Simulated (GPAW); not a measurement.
# Calculated records

## How the form of the self-energy moves the gap of BiTeI (P3m1)

It takes space group P3m1 (No. 156, trigonal). Conventional cell: a = 4.339 Å, b = 4.339 Å, c = 6.854 Å, α = 90.00°, β = 90.00°, γ = 120.00°. Nearest to Bi lie 3 Te at 2.98 Å and 3 I at 3.20 Å. Nearest to Te lie 3 Bi at 2.98 Å. Nearest to I lie 3 Bi at 3.20 Å. Farther neighbours and most contacts between anions are not listed.

```yaml
method: DFT, LDA, plane waves, PAW (and 1 further level or step)
program: GPAW 26.7.0
settings_of_one_run: cutoff 450 eV, GPAW PAW setups 1.2.1 data release, 3×3×4 k-mesh, nbands 263
cost: 4 runs, 3.1 min in all on 8 MPI ranks of AMD EPYC 9B45 (Zen 5), shared host (the runs of this entry)
notes: The lattice is a measured one from papers, the positions are the Materials Project’s; both are kept fixed. Limits: no spin-orbit coupling. Bands and cutoff are finite, so the gap is not at the basis limit. The miss can reach some tenths of an eV and take either sign; the mesh is an error of its own. The 3×3×4 mesh is coarse for this cell, which bears on the long-range parts of exchange and screening.
g0w0_godby_needs_plasmon_pole: 1.701 eV
g0w0_full_frequency_hilbert_transform: 1.682 eV
g0w0_multipole: 1.697 eV
known_limits: not at the basis limit; no spin-orbit coupling; coarse k mesh
```

G0W0, full frequency, Hilbert transform: −0.019 eV against G0W0, Godby-Needs plasmon pole. G0W0, multipole: −0.004 eV against G0W0, Godby-Needs plasmon pole.

[Paths, hosts, dates, memory and timing lines, banners, echoed tables and standing remarks are left out of the program output.]

[Logs are printed without paths, hosts, clocks, repeated set-up lines and the standing remarks that a program may print on its own settings, such as how far it seeks lower states.]

[Runs of the session that timed out or met a known fault of the program may be left out.]

[Hosts, paths, dates, database ids (printed as entryN), source tags and the programs' standing remarks are cut or masked in the printed files.]
